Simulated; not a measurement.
**The hydrogen interstitial H_i (12-fold void) in MgAl2C2 (P-3m1) at charge 0**

Aim: the structure, spin and electronic states of H_i (12-fold void) in MgAl2C2 (P-3m1) with charge 0. The model is a cell of 90 host atoms with 1 H put in.

Calculated with an electronic-structure code; plane-wave PAW DFT, LDA; relaxation and single points of a defect supercell.

### Step 1. The structure

The cell holds 91 atoms: 18 Mg, 36 Al, 36 C and 1 H. Its edges and angles: a = 10.041 Å, b = 10.041 Å, c = 11.411 Å, α = 90.0°, β = 90.0°, γ = 120.0°. It derives from MgAl2C2 (space group P-3m1). Nearest the centre at fractional (0.667, 0.667, 0.250): H91 at 0.00 Å, Al82 at 2.11 Å, Al83 at 2.11 Å, Al73 at 2.11 Å, Al52 at 2.11 Å, Al42 at 2.11 Å, Al43 at 2.11 Å, C85 at 2.34 Å.

The host's dielectric constants go in as inputs: (7.46, 7.46, 8.63) for the electrons alone, (15.88, 15.88, 30.78) with the ions, computed on the host (DFPT, LDA).

The cell's shortest repeat is 10.0 Å.

The total moment is held at 1 μB.

### Step 2. Geometry, LDA

Each atom starts 0.05 Å or so off its site in a random direction: a symmetric start keeps its symmetry, and would miss off-centre moves and Jahn–Teller distortions. Forces are taken at the zone centre alone. The electron count is odd, so at least one spin is unpaired; this run locks the moment at 1 μB.

q0_M1.relax/input.yaml

```yaml
crystal:
  lattice:
    - [3.34697889, 0.0, 0.0]
    - [-1.67348944, 2.89856874, 0.0]
    - [0.0, 0.0, 5.70527644]
  atoms:
    - { symbol: Mg, position: [0.0, 0.0, 0.0] }
    - { symbol: Al, position: [0.66666667, 0.33333333, 0.34951232] }
    - { symbol: Al, position: [0.33333333, 0.66666667, 0.65048768] }
    - { symbol: C, position: [0.33333333, 0.66666667, 0.26893359] }
    - { symbol: C, position: [0.66666667, 0.33333333, 0.73106641] }
  supercell: [3, 3, 2]
  defects:
    - { interstitial: { symbol: H, position: [0.666667, 0.666667, 0.25] } }
basis:
  ecutwfc: 420
  xc_grid: 2
hamiltonian:
  xc: lda
kpoints:
  mp_grid: { grid: [1, 1, 1] }
magnetization:
  spin_polarized: true
  initial_magnetization: 1
  spin_locking: { lock_magnetization: hard }
scf:
  occupations: { method: fixed }
  max_iter: 60
output:
  forces: true
  charged_corrections:
    epsilon: [7.46, 7.46, 8.63]
    static_epsilon: [15.88, 15.88, 30.78]
relax:
  f_tol: 0.02
  max_steps: 80
  random_displacement: { amplitude: 0.05, seed: 232 }
checkpoint:
  write: "../q0_M1.relax.run"
  compress: false
  write_wavefunctions: true
  write_every: 100000
```

Run with:

```
> dft run input.yaml --threads 4 --pin off --max-ram 6594MiB --backend cpu --events-out ev --progress --plain --runs-dir out
```

Numbers of over 12 decimals in the logs are rounded to 6 here.

Output:

```text
[... repeated set-up lines and file paths are left out, and long positions are rounded to six places ...]
Engine: dft, aarch64-unknown-linux-gnu
Pseudopotentials: kind: paw
Pseudopotential: Mg, paw, valence charge 10, recommended cutoff 420 eV (normal), Mg.paw
Pseudopotential: Al, paw, valence charge 3, recommended cutoff 420 eV (normal), Al.paw
Pseudopotential: C, paw, valence charge 4, recommended cutoff 420 eV (normal), C.paw
Pseudopotential: H, paw, valence charge 1, recommended cutoff 420 eV (normal), H.paw
Functional definition: SPW92
  exchange = slater_x
  correlation = pw_c
Crystal: 91 atoms, lattice volume = 996.290 Å³
Basis set: ecut = 420 eV, 19551 PW (Γ), exchange–correlation on 144×144×160 points (8 copies of the dense FFT grid, shifted against one another)
Bands: 308, of which v1, the nominal top of the filled ones, is band 217 counted from 1 (216 counted from 0)
Symmetry: 1 space group operations
k-points: 1
Non-local potential: Mg, projectors of the file, l = 0: 3, l = 1: 2, l = 2: 1
Non-local potential: Al, projectors of the file, l = 0: 2, l = 1: 2, l = 2: 1
Non-local potential: C, projectors of the file, l = 0: 2, l = 1: 2, l = 2: 1
Non-local potential: H, projectors of the file, l = 0: 2, l = 1: 1
PAW form: soft (Blöchl's): semilocal exchange-correlation on the pseudo side does not see the compensation charge
PAW frozen core: Mg, regenerated for the run's functional, and the local potential with it (the file was generated under x = pbe(κ = 0.804, μ = 0.219515), c = pbe(β = 0.066725))
PAW frozen core: Al, regenerated for the run's functional, and the local potential with it (the file was generated under x = pbe(κ = 0.804, μ = 0.219515), c = pbe(β = 0.066725))
PAW frozen core: C, regenerated for the run's functional, and the local potential with it (the file was generated under x = pbe(κ = 0.804, μ = 0.219515), c = pbe(β = 0.066725))
PAW one-centre angular grid: Mg, 110 points (default); XC on 64 Gauss nodes
PAW one-centre angular grid: Al, 110 points (default); XC on 64 Gauss nodes
PAW one-centre angular grid: C, 110 points (default); XC on 64 Gauss nodes
PAW one-centre angular grid: H, 110 points (default); XC on 64 Gauss nodes
Initial density: superposition of atomic densities (chi_scale 0.1, normalization cell, long waves kept (reshape's long-wave potential 0.20 eV rms))
Starting moments: Σ|m| = 1 μB on 91 of 91 sites
Initial wavefunctions: pseudopotential atomic-orbital guess
Functional: x = slater, c = lda
SCF iter   1: F=—  HF=-61506.057151 eV  |F-HF|=—  |Δ(HF+E_count)|=         —  Δρ=5.40e-2 (↑5.38e-2 ↓5.40e-2)  dr2=1.64e2  dr2_m=1.55e-1  M=1.000 μB ∫|m|=1.016 μB  β_m=0.30  ethr=3.10e-3  ⟨swp⟩=4.0  Hψ=1798  notcnv=0  defer=178
preconditioner: auto → Resta (q_TF=auto, 2.375 Å⁻¹)  ε∞=4.2  [insulator: Δε(μ)=0.860 eV  Ē_g=11.175 eV  n_scr=224 (ndim 8)  ℏωp=20.0 eV  f_vac=0.000  ε∞_Penn≈4.2]
spin=Collinear: Resta preconditioning applied to the charge; magnetization (m = ρ↑ − ρ↓) channel mixes plain (no charge-response kernel on spin).
SCF iter   2: F=—  HF=-61471.274153 eV  |F-HF|=—  |Δ(HF+E_count)|=    3.48e1  Δρ=2.94e-2 (↑2.93e-2 ↓2.94e-2)  dr2=4.79e1  dr2_m=6.96e-2  M=1.000 μB ∫|m|=1.015 μB  β_m=0.47  ethr=3.10e-3  ⟨swp⟩=2.5  Hψ=931  notcnv=0  defer=177
SCF iter   3: F=—  HF=-61456.697575 eV  |F-HF|=—  |Δ(HF+E_count)|=    1.46e1  Δρ=9.04e-3 (↑9.04e-3 ↓9.03e-3)  dr2=2.27e0  dr2_m=7.21e-3  M=1.000 μB ∫|m|=1.035 μB  β_m=0.71  ethr=3.10e-3  ⟨swp⟩=2.0  Hψ=748  notcnv=0  defer=178
SCF iter   4: F=—  HF=-61455.913814 eV  |F-HF|=—  |Δ(HF+E_count)|=   7.84e-1  Δρ=1.14e-3 (↑1.14e-3 ↓1.14e-3)  dr2=4.28e-2  dr2_m=7.56e-5  M=1.000 μB ∫|m|=1.054 μB  β_m=0.79  ethr=5.25e-4  ⟨swp⟩=2.0  Hψ=637  notcnv=0  defer=178
SCF iter   5: F=—  HF=-61455.908628 eV  |F-HF|=—  |Δ(HF+E_count)|=   5.19e-3  Δρ=2.87e-4 (↑2.82e-4 ↓2.87e-4)  dr2=3.97e-3  dr2_m=5.12e-6  M=1.000 μB ∫|m|=1.056 μB  β_m=0.84  ethr=9.89e-6  ⟨swp⟩=3.0  Hψ=669  notcnv=0  defer=179
SCF iter   6: F=—  HF=-61455.908293 eV  |F-HF|=—  |Δ(HF+E_count)|=   3.36e-4  Δρ=1.30e-4 (↑1.26e-4 ↓1.30e-4)  dr2=8.79e-4  dr2_m=7.50e-7  M=1.000 μB ∫|m|=1.056 μB  β_m=0.81  ethr=9.16e-7  ⟨swp⟩=2.0  Hψ=937  notcnv=0  defer=179
SCF iter   7: F=—  HF=-61455.908167 eV  |F-HF|=—  |Δ(HF+E_count)|=   1.26e-4  Δρ=3.45e-5 (↑3.34e-5 ↓3.45e-5)  dr2=6.17e-5  dr2_m=4.84e-8  M=1.000 μB ∫|m|=1.056 μB  β_m=0.82  ethr=2.03e-7  ⟨swp⟩=2.0  Hψ=734  notcnv=0  defer=179
SCF iter   8: F=-61455.908153 eV  HF=-61455.908157 eV  |F-HF|=3.64e-6  |Δ(HF+E_count)|=   1.02e-5  Δρ=1.04e-5 (↑9.70e-6 ↓1.04e-5)  dr2=5.58e-6  dr2_m=7.68e-9  M=1.000 μB ∫|m|=1.056 μB  ethr=2.31e-9  ⟨swp⟩=3.0  Hψ=1464  notcnv=0
SCF 1 converged in 8 iterations: F = -61455.908153 eV  dr2 = 5.58e-6
  greatest PAW one-centre occupation: 1.000 electrons in one spin orbital (limit 2), on the Mg atom at site 85 (counted from 0), in its partial waves of l = 1
relax step   1: F+E_penalty+E_count = -61455.90815321 eV  Δ(F+E_penalty+E_count) = +0.000e0 eV  max|allowed force component| = 1.795e0 eV/Å  Δτ_max = 0.0000 Å  (8 SCF iters, dr2 threshold 1.00e-5 eV, accepted)
[... the SCF cycles and remarks between the steps are left out from here to the last step ...]
relax step   2: F+E_penalty+E_count = -61457.12907768 eV  Δ(F+E_penalty+E_count) = -1.221e0 eV  max|allowed force component| = 7.500e-1 eV/Å  Δτ_max = 0.0602 Å  (5 SCF iters, dr2 threshold 1.00e-4 eV, accepted)
relax step   3: F+E_penalty+E_count = -61457.47005041 eV  Δ(F+E_penalty+E_count) = -3.410e-1 eV  max|allowed force component| = 1.958e-1 eV/Å  Δτ_max = 0.0377 Å  (5 SCF iters, dr2 threshold 3.52e-5 eV, accepted)
relax step   4: F+E_penalty+E_count = -61457.51796286 eV  Δ(F+E_penalty+E_count) = -4.791e-2 eV  max|allowed force component| = 1.654e-2 eV/Å  Δτ_max = 0.0338 Å  (6 SCF iters, dr2 threshold 2.61e-6 eV, accepted)
iter 1 solved again at ethr=8.49e-11 eV; its pass at ethr=3.10e-3 eV (dr2=3.68e-7 eV) is discarded
SCF iter   1: F=—  HF=-61457.517963 eV  |F-HF|=—  |Δ(HF+E_count)|=         —  Δρ=2.91e-6 (↑2.91e-6 ↓2.87e-6)  dr2=3.68e-7  dr2_m=2.41e-9  M=1.000 μB ∫|m|=1.058 μB  β_m=0.30  ethr=8.49e-11  ⟨swp⟩=1.0  Hψ=1426  notcnv=0  defer=167
SCF iter   2: F=—  HF=-61457.517963 eV  |F-HF|=—  |Δ(HF+E_count)|=   4.35e-8  Δρ=1.76e-6 (↑1.76e-6 ↓1.74e-6)  dr2=1.10e-7  dr2_m=1.50e-9  M=1.000 μB ∫|m|=1.058 μB  β_m=0.47  ethr=8.49e-11  ⟨swp⟩=2.0  Hψ=522  notcnv=0  defer=167
SCF iter   3: F=-61457.517963 eV  HF=-61457.517963 eV  |F-HF|=2.29e-9  |Δ(HF+E_count)|=   5.83e-9  Δρ=6.96e-7 (↑6.75e-7 ↓6.96e-7)  dr2=1.69e-8  dr2_m=3.26e-10  M=1.000 μB ∫|m|=1.058 μB  ethr=2.31e-11  ⟨swp⟩=3.0  Hψ=1166  notcnv=0
SCF 5 converged in 3 iterations: F = -61457.517963 eV  dr2 = 1.69e-8
relax step   5: F+E_penalty+E_count = -61457.51796302 eV  Δ(F+E_penalty+E_count) = -1.654e-7 eV  max|allowed force component| = 1.656e-2 eV/Å  Δτ_max = 0.0000 Å  (3 SCF iters, accepted)
NSCF: frozen V_eff on 1 k-points
the search or the solves at the SCF's close seem to have found levels that the self-consistency loop had missed (the run counts 2). By its estimate they hold under 1e-12 electrons; where the run keeps them, the occupations were computed again with them
SCF converged after 3 iterations
Magnetization: 1.0000 μB (217.0000 up, 216.0000 down)
Absolute magnetization: 1.0594 μB (∫|ρ↑−ρ↓|, with the PAW one-centre terms)
Spin contamination: 0.0015 ħ² per cell (⟨S²⟩ above its minimum at these occupations)
Per-site moments (μB) at R_I (Å): [(0.00137893, 1.011285), (0.000140058, 0.817651), (0.000133725, 0.817740), [... 88 left out ...]
Free energy (F): -61457.517963 eV
Harris-Foulkes:  -61457.517963 eV  (|F-HF|=2.29e-9)
Internal energy: -61457.517963 eV  (E = F + TS)
E sigma→0 (E₀):  -61457.517963 eV
Fermi energy:    8.618710 (↑ 8.606349, ↓ 8.618710) eV
--- Per-component energies (eV) ---
  E_band       = -4843.609801
  E_kinetic    = 5621.636437
  E_local      = -32670.902308  (includes V_loc(G=0)·N_el)
  E_nonlocal   = 3105.538389
  E_hartree    = 12006.620452
  E_xc         = -3747.397547
  E_vxc        = -3986.524187  (∫ρ·V_xc dr)
  E_paw        = -24147.588543  (= ΣΔE_a)
  E_vpaw       = -926.597683  (= ΣTr[D̂ρ^β])
  E_aug_tail   = -0.000982  (compensation charges beyond the density's cutoff)
  E_ewald      = -21632.400256
  E_core_change = 6.976394  (= ΣΔE_core)
  E_smearing   = -0.000000  (= −TS)
  E_closure    = 0.000000  (closes the sum)
  Σ components = -61457.517963   (vs F -61457.517963, Δ=0.00e0)
--- Forces (eV/Å), atoms counted from 1 ---
  atom   1  Mg     0.00507502     0.00372001     0.00204874
  atom   2  Al     0.00630671    -0.00528778     0.00186576
  [... 39 atoms left out ...]
  atom  42  Al    -0.00734380     0.00686221    -0.00613802
  atom  43  Al     0.00016871    -0.00224039     0.00778211
  [... 8 atoms left out ...]
  atom  52  Al    -0.00634425     0.00203365    -0.00713960
  [... 2 atoms left out ...]
  atom  55  C      0.00674853     0.00112083     0.00565831
  [... 17 atoms left out ...]
  atom  73  Al    -0.00242023    -0.00456501     0.00565185
  [... 8 atoms left out ...]
  atom  82  Al    -0.00063396     0.00417059    -0.00271120
  atom  83  Al    -0.00617058    -0.00058013     0.00483039
  atom  84  C      0.00560441    -0.00488848    -0.00675352
  atom  85  C     -0.00555096    -0.00622224     0.00196209
  [... 5 atoms left out ...]
  atom  91  H     -0.00274519    -0.00184932     0.00099464
  max |Σ_I F_I| component: 5.44e-5 eV/Å
--- Band table (eV) ---
  k-point 0 ↑: bands = ["-65.7104", "-65.7094", "-65.6992", "-65.6984", [... 300 left out ...] "16.4910", "16.5790", "16.5811", "16.8323"]
  k-point 0 ↓: bands = ["-65.7101", "-65.7091", "-65.6978", "-65.6970", [... 300 left out ...] "16.5034", "16.5899", "16.5902", "16.8426"]
--- Relaxed structure (5 steps of the walk, 5 accepted, 0 SCFs on fresh bases) ---
  F+E_penalty+E_count = -61457.51796302 eV   max|allowed force component| = 1.656e-2 eV/Å
  atoms:
    - { symbol: Mg, position: [0.000270, 0.000484, 0.000286] }
    - { symbol: Al, position: [0.222806, 0.111730, 0.174984] }
    [... 39 atoms left out ...]
    - { symbol: Al, position: [0.556964, 0.446158, 0.174858] }
    - { symbol: Al, position: [0.446509, 0.556614, 0.325102] }
    [... 8 atoms left out ...]
    - { symbol: Al, position: [0.556873, 0.777497, 0.174871] }
    [... 2 atoms left out ...]
    - { symbol: C, position: [0.555358, 0.779089, 0.366249] }
    [... 17 atoms left out ...]
    - { symbol: Al, position: [0.777846, 0.556738, 0.325234] }
    [... 8 atoms left out ...]
    - { symbol: Al, position: [0.888267, 0.777500, 0.174821] }
    - { symbol: Al, position: [0.777811, 0.887955, 0.325163] }
    - { symbol: C, position: [0.779304, 0.891046, 0.133722] }
    - { symbol: C, position: [0.891445, 0.779205, 0.366344] }
    [... 5 atoms left out ...]
    - { symbol: H, position: [0.668326, 0.667929, 0.249913] }
```

Run time: 47 s. Hardware: 4 threads of Arm Neoverse V2, shared host; peak memory 1.9 GiB.

The steps of the relaxation:

| step | energy less that of the first step (eV) | largest force component (eV/Å) |
| --- | --- | --- |
| 1 | 0.0000 | 1.7954 |
| 2 | -1.2209 | 0.7500 |
| 3 | -1.5619 | 0.1958 |
| 4 | -1.6098 | 0.0165 |
| 5 | -1.6098 | 0.0166 |

The atoms that moved most (Å, from the sites as typed, ahead of the random displacement, the mean shift of all atoms taken out):

```
atom      dx      dy      dz  length
Mg86  -0.001  -0.001   0.022   0.022
 C34   0.000   0.003   0.021   0.022
 C59  -0.002   0.001   0.022   0.022
 C65  -0.001  -0.004  -0.021   0.021
 C24  -0.004  -0.001   0.021   0.021
 C80   0.000   0.000  -0.021   0.021
 C15   0.004   0.002  -0.021   0.021
 C75  -0.003   0.002  -0.021   0.021
```

The largest force component ends at 0.0166 eV/Å, within the tolerance of 0.02 eV/Å. The energy fell by 1.61 eV, counted from the randomly displaced start.

Neighbours of H91 at the end:

```
atom  distance (Å)
Al82         2.096
Al83         2.097
Al73         2.103
Al52         2.104
Al42         2.110
Al43         2.111
 C84         2.350
 C85         2.351
 C74         2.357
 C55         2.358
 C44         2.362
 C45         2.363
```

(Part 1 of 2 ends here.)

[Logs are printed without paths, hosts, clocks, repeated set-up lines and the standing remarks that a program may print on its own settings, such as how far it seeks lower states.]

[Hosts, paths, dates, database ids (printed as entryN), source tags and the programs' standing remarks are cut or masked in the printed files.]

[A defect's name tells the site on which it was built; relaxed atoms can leave that site.]

[For some hosts the program warned that the k-mesh of the response run may be too coarse for force constants and the static dielectric constant; such warnings are not shown here.]
